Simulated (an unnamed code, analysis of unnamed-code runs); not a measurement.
# Charge state 0 of V_S (site 2) in Li9S3N (Pm-3m)

How does the lattice of Li9S3N (Pm-3m) respond to V_S (site 2) at charge 0, and which states lie at the filling edge? The model is a cell of 104 host atoms with 1 S taken out.

Main program and level: unnamed code; plane-wave PAW DFT, PBEsol; relaxation and single points of a defect supercell.

### 1. Set-up

The cell holds 103 atoms: 72 Li, 23 S and 8 N. Its edges and angles: a = 10.909 Å, b = 10.909 Å, c = 10.909 Å, α = 90.0°, β = 90.0°, γ = 90.0°. It derives from Li9S3N (space group Pm-3m). Nearest the centre at fractional (0.250, 0.250, 0.500): Li3 at 2.48 Å, Li19 at 2.48 Å, Li8 at 2.48 Å, Li1 at 2.48 Å, Li15 at 2.48 Å, Li18 at 2.48 Å, Li17 at 2.48 Å, Li9 at 2.48 Å.

The host's dielectric constants go in as inputs: 4.54 for the electrons alone, 11.18 with the ions, from a response run on this crystal (DFPT, PBEsol) at that run's own cell.

The cell's shortest repeat is 10.9 Å.

### 2. Relaxation, PBEsol

Random displacements of about 0.03 Å break the site symmetry at the start, so that the relaxation can reach a distorted minimum if there is one. Forces are taken at the zone centre alone.

Contents of q0.relax_smeared/input.yaml:

```yaml
crystal:
  lattice:
    - [5.45472802, 0.0, 0.0]
    - [0.0, 5.45472802, 0.0]
    - [0.0, 0.0, 5.45472802]
  atoms:
    - { symbol: Li, position: [0.78303726, 0.21696274, 0.78303726] }
    - { symbol: Li, position: [0.21696274, 0.21696274, 0.21696274] }
    - { symbol: Li, position: [0.78303726, 0.78303726, 0.78303726] }
    - { symbol: Li, position: [0.21696274, 0.78303726, 0.21696274] }
    - { symbol: Li, position: [0.78303726, 0.21696274, 0.21696274] }
    - { symbol: Li, position: [0.78303726, 0.78303726, 0.21696274] }
    - { symbol: Li, position: [0.5, 0.5, 0.5] }
    - { symbol: Li, position: [0.21696274, 0.78303726, 0.78303726] }
    - { symbol: Li, position: [0.21696274, 0.21696274, 0.78303726] }
    - { symbol: S, position: [0.5, 0.5, 0.0] }
    - { symbol: S, position: [0.0, 0.5, 0.5] }
    - { symbol: S, position: [0.5, 0.0, 0.5] }
    - { symbol: "N", position: [0.0, 0.0, 0.0] }
  supercell: [2, 2, 2]
  defects: [{ vacancy: 22 }]
basis:
  ecutwfc: 420
  xc_grid: 2
hamiltonian:
  xc: pbesol
kpoints:
  mp_grid: { grid: [1, 1, 1] }
scf:
  occupations: { method: fermi_dirac, width: 0.01 }
  max_iter: 100
output:
  forces: true
  charged_corrections: { epsilon: 4.54, static_epsilon: 11.18 }
relax:
  f_tol: 0.01
  max_steps: 80
  random_displacement: { amplitude: 0.03, seed: 8 }
checkpoint:
  write: "../q0.relax_smeared.run"
  compress: false
  write_wavefunctions: true
  write_every: 100000
```

Started as:

```sh
$ dft run input.yaml --threads 4 --pin off --max-ram 7536MiB --backend cpu --events-out ev --progress --plain --runs-dir out
```

Numbers of over 12 decimals in the logs are rounded to 6 here.

Log:

```text
[... repeated set-up lines and file paths are left out, and long positions are rounded to six places ...]
Engine: dft, aarch64-unknown-linux-gnu
Pseudopotentials: kind: paw
Pseudopotential: Li, paw, valence charge 3, recommended cutoff 420 eV (normal), Li.paw
Pseudopotential: S, paw, valence charge 6, recommended cutoff 420 eV (normal), S.paw
Pseudopotential: N, paw, valence charge 5, recommended cutoff 420 eV (normal), N.paw
Functional definition: PBEsol
  exchange = pbesol_x
  correlation = pbesol_c
Crystal: 103 atoms, lattice volume = 1298.402 Å³
Basis set: ecut = 420 eV, 25413 PW (Γ), exchange–correlation on 150×150×150 points (8 copies of the dense FFT grid, shifted against one another)
Bands: 300, of which v1, the nominal top of the filled ones, is band 197 counted from 1 (196 counted from 0)
Symmetry: 1 space group operations
k-points: 1
Non-local potential: Li, projectors of the file, l = 0: 3, l = 1: 2, l = 2: 1
Non-local potential: S, projectors of the file, l = 0: 2, l = 1: 2, l = 2: 2
Non-local potential: N, projectors of the file, l = 0: 2, l = 1: 2, l = 2: 1
PAW form: soft (Blöchl's): semilocal exchange-correlation on the pseudo side does not see the compensation charge
PAW frozen core: S, regenerated for the run's functional, and the local potential with it (the file was generated under x = pbe(κ = 0.804, μ = 0.219515), c = pbe(β = 0.066725))
PAW frozen core: N, regenerated for the run's functional, and the local potential with it (the file was generated under x = pbe(κ = 0.804, μ = 0.219515), c = pbe(β = 0.066725))
PAW one-centre angular grid: Li, 110 points (default); XC on 64 Gauss nodes
PAW one-centre angular grid: S, 110 points (default); XC on 64 Gauss nodes
PAW one-centre angular grid: N, 110 points (default); XC on 64 Gauss nodes
Initial density: superposition of atomic densities (neutral atoms: chi_scale 0, normalization atom), corrected by the library's trained network
Initial wavefunctions: pseudopotential atomic-orbital guess
Functional: x = pbesol(κ = 0.804, μ = 0.123457), c = pbesol(β = 0.046)
SCF iter   1: F=—  HF=-38102.119441 eV  |F-HF|=—  |Δ(HF+E_count)|=         —  Δρ=5.43e-3  dr2=5.23e-1  ethr=1.77e-3  ⟨swp⟩=7.0  Hψ=1431  notcnv=0  defer=70
preconditioner: auto → Resta (q_TF=auto, 2.237 Å⁻¹)  ε∞=3.5  [insulator: Δε(μ)=1.446 eV  Ē_g=10.249 eV  σ=0.010 eV  W_gap=1.00  n_scr=250 (ndim 8)  ℏωp=16.3 eV  f_vac=0.000  D(μ)=0.00/eV (n_scr^D=0)  ε∞_Penn≈3.5]
SCF iter   2: F=—  HF=-38101.947353 eV  |F-HF|=—  |Δ(HF+E_count)|=   1.72e-1  Δρ=2.10e-3  dr2=9.17e-2  ethr=1.33e-4  ⟨swp⟩=2.0  Hψ=375  notcnv=0  defer=96
SCF iter   3: F=—  HF=-38101.919504 eV  |F-HF|=—  |Δ(HF+E_count)|=   2.78e-2  Δρ=4.06e-4  dr2=3.83e-3  ethr=2.33e-5  ⟨swp⟩=2.0  Hψ=333  notcnv=0  defer=96
SCF iter   4: F=—  HF=-38101.918724 eV  |F-HF|=—  |Δ(HF+E_count)|=   7.80e-4  Δρ=8.84e-5  dr2=2.40e-4  ethr=9.72e-7  ⟨swp⟩=2.0  Hψ=301  notcnv=0  defer=96
SCF iter   5: F=—  HF=-38101.917642 eV  |F-HF|=—  |Δ(HF+E_count)|=   1.08e-3  Δρ=2.15e-5  dr2=8.43e-6  ethr=6.08e-8  ⟨swp⟩=2.0  Hψ=401  notcnv=0  defer=96
SCF iter   6: F=-38101.917642 eV  HF=-38101.917642 eV  |F-HF|=5.67e-7  |Δ(HF+E_count)|=   4.09e-7  Δρ=6.70e-6  dr2=1.02e-6  ethr=6.35e-10  ⟨swp⟩=3.0  Hψ=698  notcnv=0
SCF 1 converged in 6 iterations: F = -38101.917642 eV  dr2 = 1.02e-6
  greatest PAW one-centre occupation: 1.000 electrons in one spin orbital (limit 2), on the Li atom at site 56 (counted from 0), in its partial waves of l = 0
relax step   1: F+E_penalty+E_count = -38101.91764187 eV  Δ(F+E_penalty+E_count) = +0.000e0 eV  max|allowed force component| = 3.121e-1 eV/Å  Δτ_max = 0.0000 Å  (6 SCF iters, dr2 threshold 2.50e-6 eV, accepted)
[... the SCF cycles and remarks between the steps are left out from here to the last step ...]
relax step   2: F+E_penalty+E_count = -38102.13388292 eV  Δ(F+E_penalty+E_count) = -2.162e-1 eV  max|allowed force component| = 1.458e-1 eV/Å  Δτ_max = 0.1433 Å  (6 SCF iters, dr2 threshold 6.09e-6 eV, accepted)
relax step   3: F+E_penalty+E_count = -38102.17709251 eV  Δ(F+E_penalty+E_count) = -4.321e-2 eV  max|allowed force component| = 7.816e-3 eV/Å  Δτ_max = 0.0387 Å  (6 SCF iters, dr2 threshold 1.33e-6 eV, accepted)
iter 1 solved again at ethr=1.71e-11 eV; its pass at ethr=3.10e-3 eV (dr2=6.73e-8 eV) is discarded
SCF iter   1: F=—  HF=-38102.176984 eV  |F-HF|=—  |Δ(HF+E_count)|=         —  Δρ=2.73e-6  dr2=6.96e-8  ethr=1.71e-11  ⟨swp⟩=2.0  Hψ=1000  notcnv=0  defer=96
SCF iter   2: F=—  HF=-38102.177093 eV  |F-HF|=—  |Δ(HF+E_count)|=   1.09e-4  Δρ=1.11e-6  dr2=1.23e-8  ethr=1.71e-11  ⟨swp⟩=2.0  Hψ=901  notcnv=0
iter 3 did not close the SCF: its close was put off for the readings that it lacked (scf_convergence_deferred on its scf_iter line)
SCF iter   3: F=-38102.177093 eV  HF=-38102.177093 eV  |F-HF|=4.09e-9  |Δ(HF+E_count)|=   6.90e-9  Δρ=7.16e-7  dr2=5.52e-9  ethr=3.12e-12  ⟨swp⟩=1.0  Hψ=204  notcnv=0  defer=96
iter 4 did not close the SCF: its close was put off for the readings that it lacked (scf_convergence_deferred on its scf_iter line)
SCF iter   4: F=-38102.177093 eV  HF=-38102.177093 eV  |F-HF|=1.53e-10  |Δ(HF+E_count)|=   5.12e-9  Δρ=1.35e-7  dr2=1.33e-10  ethr=1.40e-12  ⟨swp⟩=2.0  Hψ=401  notcnv=0  defer=96
iter 5 did not close the SCF: its close was put off for the readings that it lacked (scf_convergence_deferred on its scf_iter line)
SCF iter   5: F=-38102.177093 eV  HF=-38102.177093 eV  |F-HF|=8.00e-11  |Δ(HF+E_count)|=  9.46e-11  Δρ=9.00e-8  dr2=4.96e-11  ethr=1.00e-12  ⟨swp⟩=1.0  Hψ=204  notcnv=0  defer=96
iter 6 did not close the SCF: its close was put off for the readings that it lacked (scf_convergence_deferred on its scf_iter line)
SCF iter   6: F=-38102.177093 eV  HF=-38102.177093 eV  |F-HF|=7.28e-12  |Δ(HF+E_count)|=  8.73e-11  Δρ=3.47e-8  dr2=9.40e-12  ethr=1.00e-12  ⟨swp⟩=1.0  Hψ=204  notcnv=0  defer=96
SCF iter   7: F=-38102.177093 eV  HF=-38102.177093 eV  |F-HF|=0.00e0  |Δ(HF+E_count)|=  7.28e-12  Δρ=1.66e-8  dr2=2.20e-12  ethr=1.00e-12  ⟨swp⟩=1.0  Hψ=508  notcnv=0
SCF 4 converged in 7 iterations: F = -38102.177093 eV  dr2 = 2.20e-12
relax step   4: F+E_penalty+E_count = -38102.17709251 eV  Δ(F+E_penalty+E_count) = -8.135e-9 eV  max|allowed force component| = 7.814e-3 eV/Å  Δτ_max = 0.0000 Å  (7 SCF iters, accepted)
NSCF: frozen V_eff on 1 k-points
the band table was solved once a step of the walk had ended and its energy, with any forces and stress, was formed, with the checks that follow a solve (1340 applications of the Hamiltonian). They found nothing against the state; [...]
SCF converged after 7 iterations
Free energy (F): -38102.177093 eV
Harris-Foulkes:  -38102.177093 eV  (|F-HF|=0.00e0)
Internal energy: -38102.177093 eV  (E = F + TS)
E sigma→0 (E₀):  -38102.177093 eV
Fermi energy:    5.308249 eV
--- Per-component energies (eV) ---
  E_band       = -5990.268147
  E_kinetic    = 5145.232612
  E_local      = -12978.232974  (includes V_loc(G=0)·N_el)
  E_nonlocal   = -1363.994662
  E_hartree    = 3995.587211
  E_xc         = -3502.092804
  E_vxc        = -3677.257405  (∫ρ·V_xc dr)
  E_paw        = -15826.508757  (= ΣΔE_a)
  E_vpaw       = -1107.192214  (= ΣTr[D̂ρ^β])
  E_aug_tail   = 0.002077  (compensation charges beyond the density's cutoff)
  E_ewald      = -13573.819419
  E_core_change = 1.649625  (= ΣΔE_core)
  E_smearing   = -0.000000  (= −TS)
  E_closure    = 0.000000  (closes the sum)
  Σ components = -38102.177093   (vs F -38102.177093, Δ=0.00e0)
--- Forces (eV/Å), atoms counted from 1 ---
  atom   1  Li     0.00573591    -0.00348909     0.00007532
  atom   2  Li     0.00033002     0.00078983    -0.00198155
  atom   3  Li     0.00305887     0.00377094    -0.00003553
  [... 3 atoms left out ...]
  atom   7  Li     0.00231511    -0.00264945     0.00108129
  atom   8  Li    -0.00127171     0.00291893     0.00258284
  atom   9  Li    -0.00414182    -0.00391850     0.00248633
  [... 5 atoms left out ...]
  atom  15  Li    -0.00219451    -0.00366767    -0.00013629
  [... 1 atom left out ...]
  atom  17  Li    -0.00094625     0.00047769    -0.00434252
  atom  18  Li     0.00080133     0.00088572    -0.00168890
  atom  19  Li     0.00175872     0.00203369    -0.00324929
  atom  20  Li    -0.00067229     0.00106862    -0.00167629
  [... 83 atoms left out ...]
  max |Σ_I F_I| component: 5.42e-6 eV/Å
--- Band table (eV) ---
  k-point 0: bands = ["-41.7251", "-41.7250", "-41.7245", "-41.7240", [... 292 left out ...] "11.0699", "11.1776", "11.1967", "11.2114"]
--- Relaxed structure (4 steps of the walk, 4 accepted, 0 SCFs on fresh bases) ---
  F+E_penalty+E_count = -38102.17709251 eV   max|allowed force component| = 7.814e-3 eV/Å
  atoms:
    - { symbol: Li, position: [0.390192, 0.109491, 0.389747] }
    - { symbol: Li, position: [0.106958, 0.107253, 0.108213] }
    - { symbol: Li, position: [0.390398, 0.390779, 0.389669] }
    [... 3 atoms left out ...]
    - { symbol: Li, position: [0.249776, 0.250388, 0.237641] }
    - { symbol: Li, position: [0.108967, 0.390575, 0.389593] }
    - { symbol: Li, position: [0.109050, 0.109288, 0.389325] }
    [... 5 atoms left out ...]
    - { symbol: Li, position: [0.109112, 0.109462, 0.610426] }
    [... 1 atom left out ...]
    - { symbol: Li, position: [0.109027, 0.390970, 0.610793] }
    - { symbol: Li, position: [0.390799, 0.109109, 0.610884] }
    - { symbol: Li, position: [0.390636, 0.390824, 0.610808] }
    - { symbol: Li, position: [0.249836, 0.249855, 0.762386] }
    [... 83 atoms left out ...]
```

Run time: 38 s. Hardware: 4 threads of Arm Neoverse V1, shared host; peak memory 1.4 GiB; 2.4 min of CPU time.

Step by step:

| step | energy less that of the first step (eV) | largest force component (eV/Å) |
| --- | --- | --- |
| 1 | 0.0000 | 0.3121 |
| 2 | -0.2162 | 0.1458 |
| 3 | -0.2595 | 0.0078 |
| 4 | -0.2595 | 0.0078 |

The atoms that moved most (Å, from the sites as typed, ahead of the random displacement, the mean shift of all atoms taken out):

```
atom      dx      dy      dz  length
 Li7   0.000   0.004  -0.136   0.136
Li20   0.001  -0.002   0.134   0.134
 Li9   0.009   0.008  -0.025   0.027
Li19  -0.007  -0.008   0.025   0.027
Li18  -0.005   0.006   0.025   0.027
Li17   0.009  -0.006   0.024   0.027
 Li1  -0.012   0.011  -0.020   0.026
 Li8   0.008  -0.011  -0.022   0.025
```

The largest force component ends at 0.0078 eV/Å, within the tolerance of 0.01 eV/Å. The energy fell by 0.26 eV, counted from the randomly displaced start.

Neighbours of the ideal centre at the end:

| atom | distance (Å) |
| --- | --- |
| Li1 | 2.477 |
| Li3 | 2.481 |
| Li15 | 2.483 |
| Li8 | 2.484 |
| Li19 | 2.485 |
| Li9 | 2.486 |
| Li18 | 2.487 |
| Li17 | 2.488 |

[end of part 1 of 2]

[Logs are printed without paths, hosts, clocks, repeated set-up lines and the standing remarks that a program may print on its own settings, such as how far it seeks lower states.]

[Hosts, paths, dates, database ids (printed as entryN), source tags and the programs' standing remarks are cut or masked in the printed files.]

[A defect's name tells the site on which it was built; relaxed atoms can leave that site.]

[For some hosts the program warned that the k-mesh of the response run may be too coarse for force constants and the static dielectric constant; such warnings are not shown here.]
